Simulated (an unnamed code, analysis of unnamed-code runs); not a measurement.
# V_O (F centre) in Li2O (Fm-3m): configuration coordinates and capture (+1/0)

How strongly does a change of charge at V_O (F centre) couple to the lattice of Li2O (Fm-3m)? We take a cell of 108 host atoms with 1 O taken out, with the states relaxed beforehand.

Main program and level: unnamed code; plane-wave PAW DFT, LDA; two charge states of a defect supercell on the line between their minima, with what follows for optical transitions and capture.

### 1. The structure

The cell holds 107 atoms: 72 Li and 35 O. Its edges and angles: a = 9.533 Å, b = 9.533 Å, c = 12.711 Å, α = 60.0°, β = 60.0°, γ = 60.0°. It derives from Li2O (space group Fm-3m). Nearest the centre at fractional (0.667, 0.333, 0.500): Li43 at 2.02 Å, Li56 at 2.03 Å, Li92 at 2.03 Å, Li89 at 2.03 Å, Li52 at 2.03 Å, Li80 at 2.03 Å, Li40 at 2.03 Å, Li76 at 2.04 Å.

Screening for the image-charge correction: ε∞ = 2.93, ε0 = 6.74, computed on the host (DFPT, PBEsol, on the LDA cell), and a cell off the functional's own equilibrium shifts the ionic part.

The cell's shortest repeat is 9.5 Å.

Found beforehand by place-levels on the two relaxed states: the level (+1/0) lies 2.51 eV above the valence top of a gap of 4.96 eV (LDA).

### 2. Charge 0 at its own minimum

This point is the zero of the line: the relaxed structure of the state that holds the electron.

File cc1.q0.l0/input.yaml:

```yaml
crystal:
  lattice:
    - [0.0, 6.74086182, 6.74086182]
    - [6.74086182, 0.0, 6.74086182]
    - [8.98781575, 8.98781575, 0.0]
  atoms:
    - { symbol: Li, position: [0.25089822399, 0.24964598463, 0.18692778091] }
    - { symbol: Li, position: [0.08426794064, 0.08320731891, 0.06138977846] }
[... 4 atom lines left out ...]
    - { symbol: Li, position: [0.24981998751, 0.24816104247, 0.68824376708] }
    - { symbol: Li, position: [0.08425329234, 0.08199715855, 0.56316924398] }
    - { symbol: O, position: [0.00224314001, -0.00205517266, 0.49967317862] }
[... 6 atom lines left out ...]
    - { symbol: Li, position: [0.25016246737, 0.58394009398, 0.43620290262] }
[... 1 atom line left out ...]
    - { symbol: O, position: [0.00249241033, 0.33315168564, 0.24802844822] }
    - { symbol: Li, position: [0.24989118207, 0.58372995344, 0.68828129151] }
[... 1 atom line left out ...]
    - { symbol: O, position: [0.00229480809, 0.33302668174, 0.49962797086] }
[... 18 atom lines left out ...]
    - { symbol: Li, position: [0.5801119494, 0.24603454547, 0.43450060457] }
[... 2 atom lines left out ...]
    - { symbol: Li, position: [0.5803933724, 0.24619718111, 0.69486172924] }
    - { symbol: Li, position: [0.41630071001, 0.0821048104, 0.56320564093] }
[... 2 atom lines left out ...]
    - { symbol: Li, position: [0.4163612995, 0.08228716641, 0.81247441997] }
[... 1 atom line left out ...]
    - { symbol: Li, position: [0.582725479, 0.58362289023, 0.18696600302] }
[... 2 atom lines left out ...]
    - { symbol: Li, position: [0.58019817745, 0.59402082391, 0.4343501201] }
[... 2 atom lines left out ...]
    - { symbol: Li, position: [0.58244979906, 0.58378531006, 0.6880867628] }
    - { symbol: Li, position: [0.40638489406, 0.41990921203, 0.56489542734] }
    - { symbol: O, position: [0.33205047577, 0.33300984787, 0.49970561557] }
[... 1 atom line left out ...]
    - { symbol: Li, position: [0.41655289208, 0.4174706516, 0.81244134566] }
    - { symbol: O, position: [0.33183128526, 0.33292859932, 0.75131324562] }
[... 4 atom lines left out ...]
    - { symbol: Li, position: [0.41637004693, 0.75041116242, 0.31102216748] }
[... 2 atom lines left out ...]
    - { symbol: Li, position: [0.4162169125, 0.75013035718, 0.56317641682] }
    - { symbol: O, position: [0.33211725573, 0.66809293372, 0.49966168873] }
[... 6 atom lines left out ...]
    - { symbol: Li, position: [0.9281845694, 0.2460723912, 0.43439034085] }
[... 2 atom lines left out ...]
    - { symbol: Li, position: [0.9179737523, 0.24830967789, 0.68803158377] }
    - { symbol: Li, position: [0.75402979238, 0.07234604434, 0.56484390002] }
    - { symbol: O, position: [0.6671280278, -0.00209222642, 0.4997341075] }
[... 1 atom line left out ...]
    - { symbol: Li, position: [0.75162166073, 0.08241049675, 0.81244811381] }
    - { symbol: O, position: [0.66702125659, -0.00231311367, 0.75133032583] }
    - { symbol: Li, position: [0.91780499127, 0.58374705781, 0.18702091418] }
[... 2 atom lines left out ...]
    - { symbol: Li, position: [0.91799650494, 0.58378928158, 0.43628511946] }
    - { symbol: Li, position: [0.75390339182, 0.41967242522, 0.30465570844] }
    - { symbol: O, position: [0.66729662057, 0.33316134844, 0.24811910415] }
[... 1 atom line left out ...]
    - { symbol: Li, position: [0.75409106167, 0.41994523597, 0.56474012964] }
[... 2 atom lines left out ...]
    - { symbol: O, position: [0.66703306059, 0.33291784131, 0.75120611412] }
[... 5 atom lines left out ...]
    - { symbol: O, position: [0.66727976425, 0.66833764979, 0.24803608429] }
[... 2 atom lines left out ...]
    - { symbol: O, position: [0.66718184442, 0.66814374511, 0.49961562676] }
[... 2 atom lines left out ...]
    - { symbol: O, position: [0.66698917592, 0.66619657952, 0.75000509274] }
  host:
    repeats: [3, 3, 4]
    atoms:
      - { symbol: Li, position: [0.75, 0.75, 0.75] }
      - { symbol: Li, position: [0.25, 0.25, 0.25] }
      - { symbol: O, position: [0.0, 0.0, 0.0] }
basis:
  ecutwfc: 420
  xc_grid: 2
hamiltonian:
  xc: lda
kpoints:
  mp_grid: { grid: [1, 1, 1] }
scf:
  occupations: { method: fermi_dirac, width: 0.01 }
  max_iter: 80
output:
  forces: true
  charged_corrections:
    epsilon: 2.93
    static_epsilon: 6.74
    defect_position: [0.666667, 0.333333, 0.5]
  eigenvalues: true
checkpoint:
  read: "../q0.relax_smeared.run"
  write: "../cc1.q0.l0.run"
  compress: false
  write_wavefunctions: false
  write_every: 100000
```

Started as:

```
$ dft run input.yaml --threads 4 --pin off --max-ram 7536MiB --backend cpu --events-out ev --progress --plain --runs-dir out
```

Numbers of over 12 decimals in the logs are rounded to 6 here.

Output:

```text
[... repeated set-up lines and file paths are left out, and long positions are rounded to six places ...]
Engine: dft, x86_64-unknown-linux-gnu
Pseudopotentials: kind: paw
Pseudopotential: Li, paw, valence charge 3, recommended cutoff 420 eV (normal), Li.paw
Pseudopotential: O, paw, valence charge 6, recommended cutoff 420 eV (normal), O.paw
Functional definition: SPW92
  exchange = slater_x
  correlation = pw_c
Crystal: 107 atoms, lattice volume = 816.799 Å³
Basis set: ecut = 420 eV, 15989 PW (Γ), exchange–correlation on 128×128×180 points (8 copies of the dense FFT grid, shifted against one another)
Bands: 320, of which v1, the nominal top of the filled ones, is band 213 counted from 1 (212 counted from 0)
Symmetry: 1 space group operations
Space group: P1 (ITA 1), of the structure as read, at distance tolerance 9.3e-5 Å
k-points: 1
Non-local potential: Li, projectors of the file, l = 0: 3, l = 1: 2, l = 2: 1
Non-local potential: O, projectors of the file, l = 0: 2, l = 1: 2, l = 2: 1
PAW form: soft (Blöchl's): semilocal exchange-correlation on the pseudo side does not see the compensation charge
PAW frozen core: O, regenerated for the run's functional, and the local potential with it (the file was generated under x = pbe(κ = 0.804, μ = 0.219515), c = pbe(β = 0.066725))
PAW one-centre angular grid: Li, 110 points (default); XC on 64 Gauss nodes
PAW one-centre angular grid: O, 110 points (default); XC on 64 Gauss nodes
Initial density: read from a saved state, or passed on in memory by an earlier SCF of this step, an earlier step, the calling program or the single point that the run made first
Stability of the state it starts from, as read at its close in the unpolarized treatment: not read negative (Ritz values of 1 − χ₀K, real part plus size of imaginary part, from 1.1 to 1.3, by its mixing steps under no symmetry)
Initial wavefunctions: those read from a saved state, or passed on in memory by an earlier step or the calling program
Functional: x = slater, c = lda
SCF iter   1: F=—  HF=-34069.157648 eV  |F-HF|=—  |Δ(HF+E_count)|=         —  Δρ=1.83e-7  dr2=3.05e-10  ethr=1.00e-12  ⟨swp⟩=3.0  Hψ=749  notcnv=0
preconditioner: auto → Resta (q_TF=auto, 2.448 Å⁻¹)  ε∞=3.0  [insulator: Δε(μ)=2.810 eV  Ē_g=15.311 eV  σ=0.010 eV  W_gap=1.00  n_scr=210 (ndim 8)  ℏωp=21.8 eV  f_vac=0.000  D(μ)=0.00/eV (n_scr^D=0)  ε∞_Penn≈3.0]
SCF iter   2: F=-34069.157648 eV  HF=-34069.157648 eV  |F-HF|=8.00e-11  |Δ(HF+E_count)|=  5.82e-11  Δρ=7.86e-8  dr2=1.03e-10  ethr=1.00e-12  ⟨swp⟩=2.0  Hψ=388  notcnv=0
SCF 1 converged in 2 iterations: F = -34069.157648 eV  dr2 = 1.03e-10
  greatest PAW one-centre occupation: 1.001 electrons in one spin orbital (limit 2), on the Li atom at site 102 (counted from 0), in its partial waves of l = 0
SCF converged after 2 iterations
Free energy (F): -34069.157648 eV
Harris-Foulkes:  -34069.157648 eV  (|F-HF|=8.00e-11)
Internal energy: -34069.157648 eV  (E = F + TS)
E sigma→0 (E₀):  -34069.157648 eV
Fermi energy:    7.300431 eV
--- Per-component energies (eV) ---
  E_band       = -6004.743260
  E_kinetic    = 7860.983122
  E_local      = -19850.547636  (includes V_loc(G=0)·N_el)
  E_nonlocal   = -606.500362
  E_hartree    = 6549.144799
  E_xc         = -3392.910503
  E_vxc        = -4379.402045  (∫ρ·V_xc dr)
  E_paw        = -6496.996243  (= ΣΔE_a)
  E_vpaw       = -2127.655175  (= ΣTr[D̂ρ^β])
  E_aug_tail   = 0.089220  (compensation charges beyond the density's cutoff)
  E_ewald      = -18135.812299
  E_core_change = 3.392252  (= ΣΔE_core)
  E_smearing   = -0.000000  (= −TS)
  E_closure    = 0.000000  (closes the sum)
  Σ components = -34069.157648   (vs F -34069.157648, Δ=0.00e0)
--- Forces (eV/Å), atoms counted from 1 ---
  atom   1  Li     0.00061067    -0.00092888     0.00051535
  atom   2  Li     0.00028958    -0.00103462    -0.00158905
  [... 37 atoms left out ...]
  atom  40  Li    -0.00067746    -0.00033466     0.00010903
  [... 2 atoms left out ...]
  atom  43  Li     0.00105959    -0.00183936     0.00317213
  [... 8 atoms left out ...]
  atom  52  Li     0.00059011     0.00205239    -0.00155864
  [... 3 atoms left out ...]
  atom  56  Li     0.00100055     0.00020792     0.00105829
  [... 12 atoms left out ...]
  atom  69  O      0.00112136    -0.00094577     0.00032090
  [... 6 atoms left out ...]
  atom  76  Li    -0.00011628    -0.00138853    -0.00117369
  [... 3 atoms left out ...]
  atom  80  Li    -0.00104104     0.00146251    -0.00101822
  [... 8 atoms left out ...]
  atom  89  Li     0.00020715    -0.00158189    -0.00086789
  [... 2 atoms left out ...]
  atom  92  Li     0.00282444     0.00119124     0.00108806
  [... 11 atoms left out ...]
  atom 104  O     -0.00022257    -0.00048079     0.00013471
  [... 3 atoms left out ...]
  max |Σ_I F_I| component: 2.71e-6 eV/Å
--- Band table (eV) ---
  k-point 0: bands = ["-38.6869", "-38.6176", "-38.5979", "-38.5757", [... 312 left out ...] "16.5553", "16.5944", "16.6165", "16.6459"]
```

Run time: 1.9 s. Hardware: 4 threads of Intel Xeon 6975P-C (Granite Rapids), shared host; peak memory 1.1 GiB.

### 3. Single points along the line

The two minima differ in many coordinates; the straight line between them reduces these to one, along which both energy curves can be drawn. Points beyond both ends test how harmonic the wells are.

Structures on the straight line R(λ) = R₀ + λ (R₁ − R₀), with the centre of mass held: λ = 0 is the minimum of charge 0, λ = 1 that of charge +1. Each run starts from a saved state.

One of them, charge +1, moment 1, at λ = -0.5:

The input cc1.qp1_M1.lm0.5/input.yaml repeats cc1.q0.l0/input.yaml but for the atoms, which stand at λ = -0.5, and these sections:

```yaml
total_charge: 1
magnetization:
  spin_polarized: true
  initial_magnetization: 1
  spin_locking: { lock_magnetization: hard }
output:
  forces: true
  charged_corrections:
    epsilon: 2.93
    static_epsilon: 6.74
    defect_position: [0.666667, 0.333333, 0.5]
checkpoint:
  read: "../qp1_M1.relax_smeared.run"
  write: "../cc1.qp1_M1.lm0.5.run"
  compress: false
  write_wavefunctions: false
  write_every: 100000
```

Output:

```text
[...]
Warning: checkpoint.read: the run can stay near the saved state's solution: 107 site(s) moved relative to the saved geometry (max |Δs| = 1.927e-2 fractional); [...]
[...]
Crystal: 107 atoms, lattice volume = 816.799 Å³
Basis set: ecut = 420 eV, 15989 PW (Γ), exchange–correlation on 128×128×180 points (8 copies of the dense FFT grid, shifted against one another)
[...]
E_corr1          = +0.747174  (monopole, q²α_M/2εL)
  F Makov-Payne    = n/a  (the rows are of the electrons' constant alone; dft place-levels tells what screens the charge)
  no potential alignment in this run, which stands beside a crystal: run the host's input off dft write-host-input, and read the two finished runs by dft place-levels (neither reads a slab, a wire or a sheet, whose cell leaves a vacuum)
--- Band table (eV) ---
[...]
[key lines of the parts left out:]
SCF converged after 9 iterations
Magnetization: 1.0000 μB (213.0000 up, 212.0000 down)
Free energy (F): -34073.945674 eV
Fermi energy:    3.933230 (↑ 5.521727, ↓ 3.891268) eV
```

The job ended after 11 s (4 threads; peak memory 1.7 GiB).

One of them, charge 0, at λ = -0.5:

The input cc1.q0.lm0.5/input.yaml has the atoms of cc1.qp1_M1.lm0.5/input.yaml; these sections differ:

```yaml
checkpoint:
  read: "../q0.relax_smeared.run"
  write: "../cc1.q0.lm0.5.run"
  compress: false
  write_wavefunctions: false
  write_every: 100000
```

Left out against it: total_charge and magnetization.

Output:

```text
[...]
Crystal: 107 atoms, lattice volume = 816.799 Å³
Basis set: ecut = 420 eV, 15989 PW (Γ), exchange–correlation on 128×128×180 points (8 copies of the dense FFT grid, shifted against one another)
Bands: 320, of which v1, the nominal top of the filled ones, is band 213 counted from 1 (212 counted from 0)
Symmetry: 1 space group operations
[...]
k-points: 1
[...]
[... 6 atoms left out ...]
  atom  76  Li    -0.23990725     0.23310782     0.23915260
  [... 3 atoms left out ...]
  atom  80  Li    -0.23627647     0.24241260    -0.24290415
  [... 8 atoms left out ...]
  atom  89  Li    -0.25069539    -0.25223429     0.24734729
  [... 2 atoms left out ...]
  atom  92  Li     0.24394692     0.24128911     0.23037454
  [... 11 atoms left out ...]
  atom 104  O     -0.22465173    -0.00042099    -0.22598343
  [... 3 atoms left out ...]
  max |Σ_I F_I| component: 2.21e-6 eV/Å
--- Band table (eV) ---
[...]
[key lines of the parts left out:]
SCF converged after 6 iterations
Free energy (F): -34069.036482 eV
Fermi energy:    7.000612 eV
```

Wall time 4.8 s (4 threads); peak memory 1.1 GiB.

All points, each state counted from its own lowest energy (eV):

```tsv
λ	Q (amu½ Å)	charge +1, moment 1	charge 0
-0.5	-0.442	1.0823	0.1212
-0.25	-0.221	0.7483	0.0301
0	0.000	0.4768	0.0000
0.25	0.221	0.2670	0.0296
0.5	0.442	0.1183	0.1176
0.75	0.663	0.0296	0.2624
1	0.885	0.0000	0.4623
1.25	1.106	0.0284	0.7155
1.5	1.327	0.1137	1.0201
```

The 18 points took 2.2 min together, 4.9 s each at the median.

On a common scale the upper curve is charge +1 with an electron at the conduction bottom, so its minimum is set 2.45 eV (gap less level) over that of charge 0.

### 4. The curves put together

Each curve is fitted by a parabola E = ½ Ω² Q² through its own minimum; ħΩ is the phonon energy of the one effective mode and S = relaxation energy / ħΩ its Huang–Rhys factor.

ΔQ = 0.885 amu½ Å, ΔR = 0.323 Å, so the mode's mass is 7.5 amu.

```tsv
state	ħΩ (meV)	relaxation energy (eV)	S	largest miss of the parabola (meV)
charge +1, moment 1	71.6	0.477	6.66	6.2
charge 0	69.8	0.462	6.62	7.1
```

Move from the lower to the upper state's minimum by atom:

```tsv
atom	x (Å)	y (Å)	z (Å)	size
Li89	-0.0570	-0.0580	0.0550	0.0982
Li80	-0.0560	0.0560	-0.0550	0.0964
Li43	0.0560	0.0560	-0.0540	0.0959
Li92	0.0550	0.0550	0.0550	0.0953
Li56	0.0550	-0.0560	-0.0540	0.0953
Li52	0.0560	-0.0550	0.0540	0.0953
Li40	-0.0540	-0.0540	-0.0540	0.0935
Li76	-0.0540	0.0550	0.0530	0.0935
Li88	-0.0040	-0.0050	0.0310	0.0317
Li49	0.0010	-0.0310	0.0010	0.0310
Li16	-0.0050	-0.0300	0.0050	0.0308
Li102	0.0040	0.0300	0.0000	0.0303
```

### 5. Vertical changes of charge, corrected

In an optical transition the ions can't follow, so only the electrons screen the change of charge; place-levels corrects the end points with that in mind.

File cc1.vertical.yaml:

```yaml
host:
  run: host.point.run
  levels_from: { run: edges.point.run }
states: [qp1_M1.point.run, q0.point.run]
geometry_from:
  qp1_M1.point.run: qp1_M1.relax_smeared.run
  q0.point.run: q0.relax_smeared.run
  host.point.run: host.relax.run
  cc1.qp1_M1.l1.run: qp1_M1.relax_smeared.run
  cc1.q0.l0.run: q0.relax_smeared.run
chemical_potentials:
  O:
    energy: -552.351713
    dataset: "<sha256 of the dataset>"
epsilon: 2.93
static_epsilon: 6.74
vertical:
  - { from: cc1.qp1_M1.l1.run, to: cc1.q0.l1.run, alignment: { sites: { defect_position: [0.666667, 0.333333, 0.5] } } }
  - { from: cc1.q0.l0.run, to: cc1.qp1_M1.l0.run, alignment: { sites: { defect_position: [0.666667, 0.333333, 0.5] } } }
```

Started as:

```
$ dft place-levels cc1.vertical.yaml -- --threads 4 --pin off --max-ram 7536MiB
```

Output:

```text
[...]
(+1/0) 2.506 eV above the valence edge, 2.451 eV under the conduction edge
formation energy of charge +1: +4.676 eV with the Fermi level at the valence edge
formation energy of charge 0: +7.182 eV with the Fermi level at the valence edge
vertical +1 to 0: -1.582 eV against the conduction edge, +3.375 eV against the valence edge
  from vertical[0].from (cc1.qp1_M1.l1.run) to vertical[0].to (cc1.q0.l1.run): correction +0.188 eV (with +0.000 eV of the moments' energy among images, +0.000 omitted), at epsilon 2.93, the first's at 6.74; [...]
  one-particle level at charge +1: +2.339 eV over the valence edge, correction -0.532 eV
  of that level: its mesh has one k-point along a cell vector, or a list of points, so that it can be tenths of an eV off: output.eigenstates.nscf_kmesh removes part of the error, and two divisions an axis in kpoints.mp_grid remove most of it
  one-particle level at charge 0: +4.491 eV over the valence edge, correction +0.907 eV
[...]
vertical 0 to +1: +3.338 eV against the conduction edge, -1.619 eV against the valence edge
[...]
charge 0: +0.000 eV for its dipole among its images, +0.000 omitted
  of states[0] (qp1_M1.point.run): how wide its charge is, is not read beside other atoms or cores, and a band state would take no correction. [...]
  of states[1] (q0.point.run): its only k-point is the zone centre, where a defect's energies can be off by tenths of an eV or more: see "From the zone centre to a mesh" in the quickstart
  of vertical[0].from (cc1.qp1_M1.l1.run): its only k-point is the zone centre, where a defect's energies can be off by tenths of an eV or more: see "From the zone centre to a mesh" in the quickstart; [...]
  of vertical[0].to (cc1.q0.l1.run): its only k-point is the zone centre, where a defect's energies can be off by tenths of an eV or more: see "From the zone centre to a mesh" in the quickstart
  of vertical[1].from (cc1.q0.l0.run): its only k-point is the zone centre, where a defect's energies can be off by tenths of an eV or more: see "From the zone centre to a mesh" in the quickstart
  of vertical[1].to (cc1.qp1_M1.l0.run): its only k-point is the zone centre, where a defect's energies can be off by tenths of an eV or more: see "From the zone centre to a mesh" in the quickstart; [...]
```

It took 0.32 s on 4 threads.

Vertical changes of charge, corrected (eV). The first two columns give the cost with the electron taken from or given to that edge; the vertical level is the first column, with its sign turned where an electron leaves. One-particle levels count from the valence top, with their correction in brackets; a star marks one that the program finds not clear of the host's bands.

```tsv
charges	cost, electron at the valence top	cost, electron at the conduction bottom	correction	one-particle level, first charge	second charge
+1 to 0	3.38	-1.58	0.19	2.34 (-0.53)	4.49 (+0.91)
0 to +1	-1.62	3.34	0.63	2.85 (+0.10)	0.50 (-1.36)
```

(Part 1 of 2 ends here.)

[Logs are printed without paths, hosts, clocks, repeated set-up lines and the standing remarks that a program may print on its own settings, such as how far it seeks lower states.]

[Hosts, paths, dates, database ids (printed as entryN), source tags and the programs' standing remarks are cut or masked in the printed files.]

[For some hosts the program warned that the k-mesh of the response run may be too coarse for force constants and the static dielectric constant; such warnings are not shown here.]
